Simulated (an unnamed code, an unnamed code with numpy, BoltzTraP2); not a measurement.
## Strain and the band edges of KF

What does a small strain do to the gap and valleys of KF? The cell was relaxed beforehand at this level; its volume lies 15.3 % under that of the starting entry.

Program: the unnamed code. Level of theory: DFT LDA, scalar-relativistic, plane waves, PAW. Results are calculated unless marked as measured.

### Step 1. Set-up

The structure is cubic, space group Pm-3m (No. 221). Conventional cell: a = 3.083 Å, b = 3.083 Å, c = 3.083 Å, α = 90.00°, β = 90.00°, γ = 90.00°. Nearest to K lie 8 F at 2.67 Å. Nearest to F lie 8 K at 2.67 Å. Farther neighbours and most contacts between anions are not listed.

### Step 2. Tighter thresholds

The runs that follow take small differences, which need a base closer to rest than an ordinary relaxation gives.

input.yaml

```yaml
crystal:
  lattice:
    - [3.0832387862, 0.0, 0.0]
    - [0.0, 3.0832387862, 0.0]
    - [0.0, 0.0, 3.0832387862]
  atoms:
    - { symbol: K, position: [0.0, 0.0, 0.0] }
    - { symbol: F, position: [0.5, 0.5, 0.5] }
kpoints:
  mp_grid: { grid: [8, 8, 8] }
hamiltonian:
  xc: lda
scf:
  occupations: { method: fixed }
output:
  forces: true
  stress: true
  eigenvalues: true
relax:
  adjacent_minimum: "off"
  f_tol: 0.001
  max_steps: 60
  cell: { stress_tol: 0.01 }
```

Run with:

```console
$ dft run input.yaml --threads 2 --pin off --max-ram 5120MiB --backend cpu --events-out ev --progress --plain --runs-dir out
```

Numbers of over 12 decimals in the logs are rounded to 6 here.

The program printed:

```text
Engine: dft, aarch64-unknown-linux-gnu
Pseudopotentials: kind: paw
Pseudopotential: K, paw, valence charge 9, recommended cutoff 420 eV (normal), K.paw
Pseudopotential: F, paw, valence charge 7, recommended cutoff 420 eV (normal), F.paw
Functional definition: SPW92
  exchange = slater_x
  correlation = pw_c
Crystal: 2 atoms, lattice volume = 29.310 Å³
Basis set: ecut = 420 eV, 587 PW (Γ)
[...]
--- Relaxed structure (1 steps of the walk, 1 accepted, 1 SCFs on fresh bases) ---
  F+E_penalty+E_count = -2292.67623966 eV   max|allowed force component| = 1.052e-30 eV/Å   (the final SCF, on the basis selected at the relaxed cell)
  cell:  # Å, volume = 29.3104 Å³
    - [3.0832387862, 0.0, 0.0]
    - [0.0, 3.0832387862, 0.0]
    - [0.0, 0.0, 3.0832387862]
  atoms:
    - { symbol: K, position: [0.0, 0.0, 0.0] }
    - { symbol: F, position: [0.5, 0.5, 0.5] }
[key lines of the parts left out:]
SCF converged after 6 iterations
Free energy (F): -2292.676240 eV
Fermi energy:    3.642997 eV
P = ⅓ Tr σ = 0.0002 GPa (0.002 kbar)
```

The job ended after 1.2 s (2 threads of Arm Neoverse V1, shared host; peak memory 0.26 GiB).

Little changed from the start: no atom moved by 0.005 Å and no cell edge by 0.1 %.

This step gave:

```yaml
free_energy: -2292.6762 eV
pressure: 1.73e-4 GPa
energy_per_atom: -1146.3381 eV
volume_per_atom: 14.66 Å³
vbm_k: 0, -0.5, -0.5
cbm_k: 0, 0, 0
gap_on_the_ground_state_mesh: 7.223 eV
direct_gap_on_the_ground_state_mesh: 7.225 eV
```

### Step 3. Curvature at the band edges

Central differences along 13 directions give the curvature at each extremum. Two step lengths are used, which the caption names.

input.yaml, the sections that differ from step 2:

```yaml
scf:
  occupations: { method: gaussian, width: 0.01 }
  n_extra_bands: 8
output:
  eigenvalues: true
  eigenstates:
    kpoints:
      - [0.0, 0.0, 0.0]
      - [0.003925702, 0.0, 0.0]
      - [0.0, 0.003925702, 0.0]
      - [0.0, 0.0, 0.003925702]
      - [0.00277589, 0.00277589, 0.0]
      - [0.00277589, -0.00277589, 0.0]
      - [0.00277589, 0.0, 0.00277589]
      - [0.00277589, 0.0, -0.00277589]
      [... 151 more points cut here ...]
checkpoint:
  read: start.run
  write: ck
  compress: false
  write_wavefunctions: false
  write_every: 100000
# crystal, kpoints, hamiltonian: as in step 2
# relax: removed
```

The program printed:

```text
[...]
Crystal: 2 atoms, lattice volume = 29.310 Å³
Basis set: ecut = 420 eV, 587 PW (Γ)
Bands: 16, of which v1, the nominal top of the filled ones, is band 8 counted from 1 (7 counted from 0)
Symmetry: 48 space group operations
[...]
k-points: 35 of 512
[...]
--- Band table (eV; the first three rows and the last of 35) ---
  k-point 0: bands = [... 4 lower, -5.5430, 3.6411, 3.6411, 3.6411, 10.8657, 11.9003, 11.9003, 18.3455, ... 4 higher]
  k-point 1: bands = [... 4 lower, -5.5143, 3.3747, 3.6100, 3.6100, 11.3399, 12.0431, 12.3760, 18.0622, ... 4 higher]
  k-point 2: bands = [... 4 lower, -5.4436, 2.8040, 3.5321, 3.5321, 12.4117, 12.4261, 13.6641, 17.4809, ... 4 higher]
  k-point 34: bands = [... 4 lower, -6.4127, 2.2215, 2.2215, 2.2215, 14.7332, 14.7332, 14.7332, 20.2589, ... 4 higher]
[key lines of the parts left out:]
SCF converged after 7 iterations
Free energy (F): -2292.676240 eV
Fermi energy:    7.254344 eV
```

It took 1.9 s on 2 threads; peak memory 0.27 GiB; 3.5 s of CPU time.

This step gave:

```yaml
gap: 7.223 eV
least_direct_gap_at_the_extrema: 7.224 eV
```

Principal masses from central differences at 0.008 and 0.03 1/Å; none where several bands meet, where no mass tensor could be fitted or where the gap at the point is too small for a parabola. Band extrema:

```tsv
band	point	k1	k2	k3	valleys in the zone	degeneracy	E - E_VBM (eV)	direct gap there (eV)	m1 (m_e)	m2 (m_e)	m3 (m_e)	DOS mass of one valley (m_e)	conductivity mass (m_e)	non-parabolicity (1/eV)
conduction	Γ	0	0	0	1	1	7.223	7.224	0.484	0.484	0.484	0.484	0.484	-
valence	M	0	-0.5	-0.5	3	1	0	8.736	0.966	8.02	8.02	3.96	2.34	-
valence	Γ	0	0	0	1	3	-0.0019	7.224	-	-	-	-	-	-
```

The refined gap is 7.223 eV, within a few meV of the value on the ground-state mesh.

### Step 4. Strained cell: uniform, +0.5 %

Uniform scaling of the cell gives the volume potentials and the stiffness against it.

The cell differs from the one that the last finished run ended in (a 3.083 → 3.099 Å, b 3.083 → 3.099 Å, c 3.083 → 3.099 Å).

input.yaml

```yaml
crystal:
  lattice:
    - [3.0986549801, 0.0, 0.0]
    - [0.0, 3.0986549801, 0.0]
    - [0.0, 0.0, 3.0986549801]
  atoms:
    - { symbol: K, position: [0.0, 0.0, 0.0] }
    - { symbol: F, position: [0.5, 0.5, 0.5] }
kpoints:
  mp_grid: { grid: [6, 6, 6] }
hamiltonian:
  xc: lda
scf:
  occupations: { method: gaussian, width: 0.01 }
  n_extra_bands: 6
output:
  forces: true
  stress: true
  eigenvalues: true
  eigenstates:
    kpoints: [[0.0, 0.0, 0.0], [0.0, 0.5, 0.5], [0.5, 0.0, 0.5], [0.5, 0.5, 0.0]]
  write_potential: true
  volumetric_format: npy
```

The program printed:

```text
[...]
Crystal: 2 atoms, lattice volume = 29.752 Å³
Basis set: ecut = 420 eV, 587 PW (Γ)
Bands: 14, of which v1, the nominal top of the filled ones, is band 8 counted from 1 (7 counted from 0)
[... 1 set-up line as in the run before ...]
[...]
k-points: 20 of 216
[...]
k-point 0: bands = [... 4 lower, -5.7344, 3.4944, 3.4944, 3.4944, 10.5931, 11.7486, 11.7486, 18.1114, ... 2 higher]
  k-point 1: bands = [... 4 lower, -5.6873, 3.0595, 3.4432, 3.4432, 11.3862, 11.9943, 12.5545, 17.6478, ... 2 higher]
  k-point 2: bands = [... 4 lower, -5.5908, 2.3202, 3.3352, 3.3352, 12.5774, 12.8790, 14.4749, 16.9075, ... 2 higher]
  k-point 19: bands = [... 4 lower, -6.5774, 2.1140, 2.1140, 2.1140, 14.5143, 14.5143, 14.5143, 19.9944, ... 2 higher]
[key lines of the parts left out:]
SCF converged after 7 iterations
Free energy (F): -2292.675366 eV
Fermi energy:    7.047891 eV
P = ⅓ Tr σ = -0.7585 GPa (-7.585 kbar)
```

Elapsed: 0.66 s, on 2 threads; peak memory 0.41 GiB.

A gap read on the k-mesh alone can miss the band edges.

From the run's Fermi level; bands 1 to 8 are filled. Levels at the listed points:

```tsv
k1	k2	k3	band 6 (eV)	band 7 (eV)	band 8 (eV)	band 9 (eV)	band 10 (eV)	band 11 (eV)
0	0	0	-3.554	-3.554	-3.554	3.545	4.701	4.701
0	0.5	0.5	-4.176	-4.176	-3.545	5.149	5.742	8.807
0.5	0	0.5	-4.176	-4.176	-3.545	5.149	5.742	8.807
0.5	0.5	0	-4.176	-4.176	-3.545	5.149	5.742	8.807
```

The pressure is -0.76 GPa.

### Step 5. Strained cell: uniform, -0.5 %

The opposite sign, so that central differences cancel the even orders.

The cell differs from the one that the last finished run ended in (a 3.099 → 3.068 Å, b 3.099 → 3.068 Å, c 3.099 → 3.068 Å).

input.yaml: that of step 4 with these lines changed.

```diff
@@ -2,5 +2,5 @@
   lattice:
-    - [3.0986549801, 0.0, 0.0]
-    - [0.0, 3.0986549801, 0.0]
-    - [0.0, 0.0, 3.0986549801]
+    - [3.0678225923, 0.0, 0.0]
+    - [0.0, 3.0678225923, 0.0]
+    - [0.0, 0.0, 3.0678225923]
   atoms:
```

The program printed:

```text
[...]
Crystal: 2 atoms, lattice volume = 28.873 Å³
Basis set: ecut = 420 eV, 587 PW (Γ)
Bands: 14, of which v1, the nominal top of the filled ones, is band 8 counted from 1 (7 counted from 0)
[... 1 set-up line as in the run before ...]
[...]
k-points: 20 of 216
[...]
k-point 0: bands = [... 4 lower, -5.3484, 3.7915, 3.7915, 3.7915, 11.1454, 12.0546, 12.0546, 18.5838, ... 2 higher]
  k-point 1: bands = [... 4 lower, -5.2968, 3.3401, 3.7353, 3.7353, 11.9462, 12.3067, 12.9109, 18.1135, ... 2 higher]
  k-point 2: bands = [... 4 lower, -5.1906, 2.5719, 3.6144, 3.6144, 12.9054, 13.4077, 14.9943, 17.3632, ... 2 higher]
  k-point 19: bands = [... 4 lower, -6.2454, 2.3292, 2.3292, 2.3292, 14.9550, 14.9550, 14.9550, 20.5277, ... 2 higher]
[key lines of the parts left out:]
SCF converged after 7 iterations
Free energy (F): -2292.675381 eV
Fermi energy:    7.468456 eV
P = ⅓ Tr σ = 0.8201 GPa (8.201 kbar)
```

The job ended after 0.65 s (2 threads; peak memory 0.41 GiB; 1.1 s of CPU time).

From the run's Fermi level; bands 1 to 8 are filled. Levels at the listed points:

```tsv
k1	k2	k3	band 6 (eV)	band 7 (eV)	band 8 (eV)	band 9 (eV)	band 10 (eV)	band 11 (eV)
0	0	0	-3.677	-3.677	-3.677	3.677	4.586	4.586
0	0.5	0.5	-4.306	-4.306	-3.682	5.097	5.715	8.792
0.5	0	0.5	-4.306	-4.306	-3.682	5.097	5.715	8.792
0.5	0.5	0	-4.306	-4.306	-3.682	5.097	5.715	8.792
```

The pressure is 0.82 GPa.

The run ends at a pressure of 0.82 GPa.

### Step 6. Strained cell: along z, +0.5 %

A stretch along z lowers the symmetry: it can split degenerate edges and shift valleys on the z axis against those on x and y.

The cell differs from the one that the last finished run ended in (a 3.068 → 3.083 Å, b 3.068 → 3.083 Å, c 3.068 → 3.099 Å).

input.yaml: that of step 5 with these lines changed.

```diff
@@ -2,5 +2,5 @@
   lattice:
-    - [3.0678225923, 0.0, 0.0]
-    - [0.0, 3.0678225923, 0.0]
-    - [0.0, 0.0, 3.0678225923]
+    - [3.0832387862, 0.0, 0.0]
+    - [0.0, 3.0832387862, 0.0]
+    - [0.0, 0.0, 3.0986549801]
   atoms:
```

The program printed:

```text
[...]
Crystal: 2 atoms, lattice volume = 29.457 Å³
Basis set: ecut = 420 eV, 587 PW (Γ)
Bands: 14, of which v1, the nominal top of the filled ones, is band 8 counted from 1 (7 counted from 0)
Symmetry: 16 space group operations
[...]
k-points: 40 of 216
[...]
k-point 0: bands = [... 4 lower, -5.6002, 3.5795, 3.5982, 3.5982, 10.7741, 11.8418, 11.8571, 18.2544, ... 2 higher]
  k-point 1: bands = [... 4 lower, -5.5528, 3.1438, 3.5452, 3.5452, 11.5632, 12.1008, 12.6560, 17.8048, ... 2 higher]
  k-point 2: bands = [... 4 lower, -5.4557, 2.4030, 3.4332, 3.4332, 12.6776, 13.0338, 14.6189, 17.0840, ... 2 higher]
  k-point 39: bands = [... 4 lower, -6.4466, 2.1845, 2.1845, 2.1894, 14.6188, 14.6807, 14.6807, 20.1480, ... 2 higher]
[key lines of the parts left out:]
SCF converged after 7 iterations
Free energy (F): -2292.675998 eV
Fermi energy:    7.188237 eV
P = ⅓ Tr σ = -0.2589 GPa (-2.589 kbar)
```

It took 0.97 s on 2 threads; peak memory 0.41 GiB; 1.8 s of CPU time.

From the run's Fermi level; bands 1 to 8 are filled. Levels at the listed points:

```tsv
k1	k2	k3	band 6 (eV)	band 7 (eV)	band 8 (eV)	band 9 (eV)	band 10 (eV)	band 11 (eV)
0	0	0	-3.609	-3.59	-3.59	3.586	4.654	4.669
0	0.5	0.5	-4.225	-4.215	-3.586	5.147	5.724	8.802
0.5	0	0.5	-4.225	-4.215	-3.586	5.147	5.724	8.802
0.5	0.5	0	-4.224	-4.224	-3.605	5.096	5.747	8.758
```

At this level the gap is 7.17 eV on the k-mesh of the self-consistent run, which can miss the band edges.

### Step 7. Strained cell: along z, -0.5 %

The opposite sign, so that central differences cancel the even orders.

The cell differs from the one that the last finished run ended in (c 3.099 → 3.068 Å).

input.yaml: that of step 6 with these lines changed.

```diff
@@ -4,3 +4,3 @@
     - [0.0, 3.0832387862, 0.0]
-    - [0.0, 0.0, 3.0986549801]
+    - [0.0, 0.0, 3.0678225923]
   atoms:
```

The program printed:

```text
[...]
Crystal: 2 atoms, lattice volume = 29.164 Å³
Basis set: ecut = 420 eV, 587 PW (Γ)
Bands: 14, of which v1, the nominal top of the filled ones, is band 8 counted from 1 (7 counted from 0)
[... 1 set-up line as in the run before ...]
[...]
k-points: 40 of 216
[...]
k-point 0: bands = [... 4 lower, -5.4639, 3.6847, 3.6847, 3.7038, 10.9582, 11.9434, 11.9595, 18.3984, ... 2 higher]
  k-point 1: bands = [... 4 lower, -5.4346, 3.2530, 3.6301, 3.6301, 11.7642, 12.1976, 12.8061, 17.9529, ... 2 higher]
  k-point 2: bands = [... 4 lower, -5.3291, 2.4874, 3.5142, 3.5142, 12.8027, 13.2507, 14.8445, 17.1827, ... 2 higher]
  k-point 39: bands = [... 4 lower, -6.3463, 2.2540, 2.2590, 2.2590, 14.7856, 14.7856, 14.8484, 20.3255, ... 2 higher]
[key lines of the parts left out:]
SCF converged after 7 iterations
Free energy (F): -2292.676203 eV
Fermi energy:    7.331002 eV
P = ⅓ Tr σ = 0.2675 GPa (2.675 kbar)
```

The job ended after 0.97 s (2 threads; peak memory 0.41 GiB; 1.8 s of CPU time).

From the run's Fermi level; bands 1 to 8 are filled. Levels at the listed points:

```tsv
k1	k2	k3	band 6 (eV)	band 7 (eV)	band 8 (eV)	band 9 (eV)	band 10 (eV)	band 11 (eV)
0	0	0	-3.646	-3.646	-3.627	3.627	4.612	4.628
0	0.5	0.5	-4.273	-4.264	-3.647	5.093	5.727	8.752
0.5	0	0.5	-4.273	-4.264	-3.647	5.093	5.727	8.752
0.5	0.5	0	-4.264	-4.264	-3.627	5.144	5.706	8.835
```

The run ends at a pressure of 0.27 GPa.

### Step 8. Strained cell: shear along [111], +0.5 %

A shear along [111] gives the trigonal potential and C44.

The cell differs from the one that the last finished run ended in (c 3.068 → 3.083 Å, α 90.0 → 89.4°, β 90.0 → 89.4°, γ 90.0 → 89.4°).

input.yaml: that of step 7 with these lines changed.

```diff
@@ -2,5 +2,5 @@
   lattice:
-    - [3.0832387862, 0.0, 0.0]
-    - [0.0, 3.0832387862, 0.0]
-    - [0.0, 0.0, 3.0678225923]
+    - [3.0832387862, 0.0154161939, 0.0154161939]
+    - [0.0154161939, 3.0832387862, 0.0154161939]
+    - [0.0154161939, 0.0154161939, 3.0832387862]
   atoms:
```

The program printed:

```text
[...]
Crystal: 2 atoms, lattice volume = 29.308 Å³
Basis set: ecut = 420 eV, 589 PW (Γ)
Bands: 14, of which v1, the nominal top of the filled ones, is band 8 counted from 1 (7 counted from 0)
Symmetry: 12 space group operations
[...]
k-points: 32 of 216
[...]
k-point 0: bands = [... 4 lower, -5.5294, 3.6366, 3.6440, 3.6440, 10.8660, 11.9026, 11.9026, 18.3304, ... 2 higher]
  k-point 1: bands = [... 4 lower, -5.4870, 3.1985, 3.5859, 3.5896, 11.6635, 12.1516, 12.7325, 17.8775, ... 2 higher]
  k-point 2: bands = [... 4 lower, -5.3875, 2.4451, 3.4621, 3.4845, 12.7426, 13.1413, 14.7316, 17.1103, ... 2 higher]
  k-point 31: bands = [... 4 lower, -6.3994, 2.2162, 2.2236, 2.2236, 14.6214, 14.7924, 14.7924, 20.2092, ... 2 higher]
[key lines of the parts left out:]
SCF converged after 7 iterations
Free energy (F): -2292.675901 eV
Fermi energy:    7.254995 eV
P = ⅓ Tr σ = 0.0207 GPa (0.207 kbar)
```

The job ended after 0.85 s (2 threads; peak memory 0.41 GiB).

From the run's Fermi level; bands 1 to 8 are filled. Levels at the listed points:

```tsv
k1	k2	k3	band 6 (eV)	band 7 (eV)	band 8 (eV)	band 9 (eV)	band 10 (eV)	band 11 (eV)
0	0	0	-3.618	-3.611	-3.611	3.611	4.648	4.648
0	0.5	0.5	-4.25	-4.227	-3.611	5.125	5.73	8.787
0.5	0	0.5	-4.25	-4.227	-3.611	5.125	5.73	8.787
0.5	0.5	0	-4.25	-4.227	-3.611	5.125	5.73	8.787
```

The run ends at a pressure of 0.02 GPa.

### Step 9. Strained cell: shear along [111], -0.5 %

The same strain reversed: the difference of the two runs gives the linear term.

The cell differs from the one that the last finished run ended in (α 89.4 → 90.6°, β 89.4 → 90.6°, γ 89.4 → 90.6°).

input.yaml, the sections that differ from step 8:

```yaml
crystal:
  lattice:
    - [3.0832387862, -0.0154161939, -0.0154161939]
    - [-0.0154161939, 3.0832387862, -0.0154161939]
    - [-0.0154161939, -0.0154161939, 3.0832387862]
  atoms:
    - { symbol: K, position: [0.0, 0.0, 0.0] }
    - { symbol: F, position: [0.5, 0.5, 0.5] }
# kpoints, hamiltonian, scf, output: as in step 8
```

The program printed:

```text
[...]
Crystal: 2 atoms, lattice volume = 29.308 Å³
Basis set: ecut = 420 eV, 587 PW (Γ)
Bands: 14, of which v1, the nominal top of the filled ones, is band 8 counted from 1 (7 counted from 0)
[... 1 set-up line as in the run before ...]
[...]
k-points: 32 of 216
[...]
k-point 0: bands = [... 4 lower, -5.5352, 3.6383, 3.6383, 3.6481, 10.8659, 11.9026, 11.9026, 18.3200, ... 2 higher]
  k-point 1: bands = [... 4 lower, -5.4869, 3.1986, 3.5864, 3.5891, 11.6634, 12.1516, 12.7325, 17.8753, ... 2 higher]
  k-point 2: bands = [... 4 lower, -5.3876, 2.4451, 3.4622, 3.4843, 12.7426, 13.1412, 14.7316, 17.1072, ... 2 higher]
  k-point 31: bands = [... 4 lower, -6.3872, 2.2186, 2.2186, 2.2258, 14.6767, 14.6767, 14.8525, 20.2589, ... 2 higher]
[key lines of the parts left out:]
SCF converged after 7 iterations
Free energy (F): -2292.675808 eV
Fermi energy:    7.257001 eV
P = ⅓ Tr σ = 0.0225 GPa (0.225 kbar)
```

Run time: 0.84 s. Hardware: 2 threads; peak memory 0.41 GiB; 1.5 s of CPU time.

From the run's Fermi level; bands 1 to 8 are filled. Levels at the listed points:

```tsv
k1	k2	k3	band 6 (eV)	band 7 (eV)	band 8 (eV)	band 9 (eV)	band 10 (eV)	band 11 (eV)
0	0	0	-3.619	-3.619	-3.609	3.609	4.646	4.646
0	0.5	0.5	-4.253	-4.229	-3.613	5.123	5.728	8.781
0.5	0	0.5	-4.253	-4.229	-3.613	5.123	5.728	8.781
0.5	0.5	0	-4.253	-4.229	-3.613	5.123	5.728	8.781
```

The run ends at a pressure of 0.02 GPa.

### Step 10. Deformation potentials

Levels of different cells share no zero. Differences between bands need none; single edges are taken against the potential at the nuclei.

This step: DFT LDA, scalar-relativistic, plane waves, PAW (unnamed code with numpy post-processing).

Numbers from this step:

```
bulk modulus                            : 52.6 GPa
conduction volume potential             : -7.222 eV, from the electrostatic potential at the nuclei
valence volume potential                : 1.714 eV, from the electrostatic potential at the nuclei
C11                                     : 118.9 GPa
C12                                     : 19.5 GPa
C44                                     : 16.5 GPa
volume deformation potential of the gap : -8.936 eV, dE_gap/dlnV
pressure coefficient of the gap         : 169.8 meV/GPa
```

Central differences at +-0.005; hydro per unit volume strain; trig: xy = yz = xz; mean over a degenerate set; potential at the nuclei: smooth potential under a Gaussian of 0.2 Å, mean over atoms; neither reference gives absolute potentials. Deformation, by row:

```tsv
strain	band	point	kx (Å⁻¹)	ky (Å⁻¹)	kz (Å⁻¹)	dE/d(strain), from the electrostatic potential at the nuclei (eV)	the same from the deepest semicore band (eV)	lowest branch less the mean (eV)	highest branch less the mean (eV)
hydro	conduction	Γ	0	0	0	-7.222	-	-	-
hydro	valence	M	0	-1.019	-1.019	1.714	-	-	-
zz	conduction	Γ	0	0	0	-7.208	-	-	-
zz	valence	M	0	-1.019	-1.019	3.01	-	-	-
zz	valence	M	-1.019	-1.019	0	-0.859	-	-	-
trig	conduction	Γ	0	0	0	0.007	-	-	-
trig	valence	M	0	-1.019	-1.019	0.001	-	-	-
```

One per cent more volume, by uniform scaling, moves the gap of 7.22 eV by -89 meV.

### Step 11. Summary of results

| Item | Value |
| --- | --- |
| bulk modulus | 52.6 GPa |
| conduction volume potential | -7.222 eV, from the electrostatic potential at the nuclei |
| valence volume potential | 1.714 eV, from the electrostatic potential at the nuclei |
| C11 | 118.9 GPa |
| C12 | 19.5 GPa |
| C44 | 16.5 GPa |
| volume deformation potential of the gap | -8.936 eV, dE_gap/dlnV |
| pressure coefficient of the gap | 169.8 meV/GPa |

In words: The gap changes by -8.94 eV per unit of uniform volume strain, and by 170 meV per GPa of hydrostatic pressure. Uniform shrinking of the cell opens the gap. Differences between bands need no reference. Shifts of a single edge depend on the reference, and the one used here is not absolute. Heavy hole masses rest on level differences of a few meV, which the changing plane-wave count disturbs at this cutoff; they can be off by a quarter.

[Launcher and loader lines and one remark on files are left out of these logs.]

[Logs are printed without paths, hosts, clocks, repeated set-up lines and the standing remarks that a program may print on its own settings, such as how far it seeks lower states.]

[Hosts, paths, dates, database ids (printed as entryN), source tags and the programs' standing remarks are cut or masked in the printed files.]
